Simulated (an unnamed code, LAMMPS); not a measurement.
**What do other settings change for amorphous Si0.9Ge0.1 (94 atoms)?**

Density of this cell: 2.65 g/cm³. The cell holds 94 atoms: 85 Si and 9 Ge. Its edges and angles: a = 12.402 Å, b = 12.402 Å, c = 12.402 Å, α = 90.0°, β = 90.0°, γ = 90.0°. 94 atoms (85 Si, 9 Ge) placed at random at 2.65 g/cm³, melted at 3500 K for 10 ps at fixed volume with the Tersoff potential (Tersoff, Phys. Rev. B 39, 5566 (1989)). Quenched from 3500 K to 700 K at 3 K/ps and fixed volume, held 5 ps.

Geometry: as built.

Reference run: Kohn-Sham DFT, PBE, PAW (set soft_2), plane waves (unnamed code), cutoff 420 eV, Γ point, fermi-dirac smearing of 0.025 eV.

| Quantity | Value |
| --- | --- |
| r.m.s. force component | 0.6711 eV/Å |
| pressure | 1.607 GPa |
| gap (highest filled to lowest empty level) | 0.1063 eV |
| SCF cycles | 10 |
| time | 25 s on 4 threads of Arm Neoverse V2, shared host |

In doubt: the hybrid run may have settled on a false gap or state (in some of the runs), so the values of those runs are not to be relied on; a hybrid run on one k-point (in some of the runs), which bears on gaps, levels and energies.

**Question.** The same geometry is run again with each of these changes. How far do the results move, and how long does each run take?
- functional HSE06
- functional r2SCAN (500 eV)
- functional LDA
- functional PBE0
- functional PBEsol
- scf.algorithm = "direct_min"

Each row is set against the plane-wave reference (Kohn-Sham DFT, PBE, PAW (set soft_2), plane waves; r.m.s. force component 0.671 eV/Å). Energies are set beside the reference only for runs with its functional, potentials and electron count. Times are for 4 threads of Arm Neoverse V2, shared host. The reference's time includes grids, which some other runs skip.

```tsv
run	Δ force, r.m.s. (meV/Å)	share of r.m.s. force (%)	Δ energy (meV/atom)	Δ pressure (GPa)	cycles	time	host memory (GiB)
reference	-	-	-	-	10	25 s	2.2
functional HSE06	96.7	14.4	-	-1.66	33	7.7 min	5.5
functional r2SCAN (500 eV)	82.9	12.3	-	-1.26	12	64 s	4.9
functional LDA	51.8	7.72	-	-3.49	9	21 s	2.0
functional PBE0	112	16.6	-	-1.87	44	9.2 min	5.3
functional PBEsol	26.2	3.91	-	-2.02	10	22 s	2.2
scf.algorithm = "direct_min"	0.007	0.001	0	0	8	1.8 min	2.4
```

Among the changes of functional, dispersion, potentials or spin set against this reference that can be judged, functional r2SCAN (500 eV) moves the forces most, by 83 meV/Å r.m.s. (12 %). Left aside, for changing more than the model or being in doubt: functional HSE06 (97 meV/Å) and functional PBE0 (112 meV/Å). The setting scf.algorithm = "direct_min" changes forces by 0.007 meV/Å r.m.s. 

[Logs are printed without paths, hosts, clocks, repeated set-up lines and the standing remarks that a program may print on its own settings, such as how far it seeks lower states.]

[Hosts, paths, dates, database ids (printed as entryN), source tags and the programs' standing remarks are cut or masked in the printed files.]
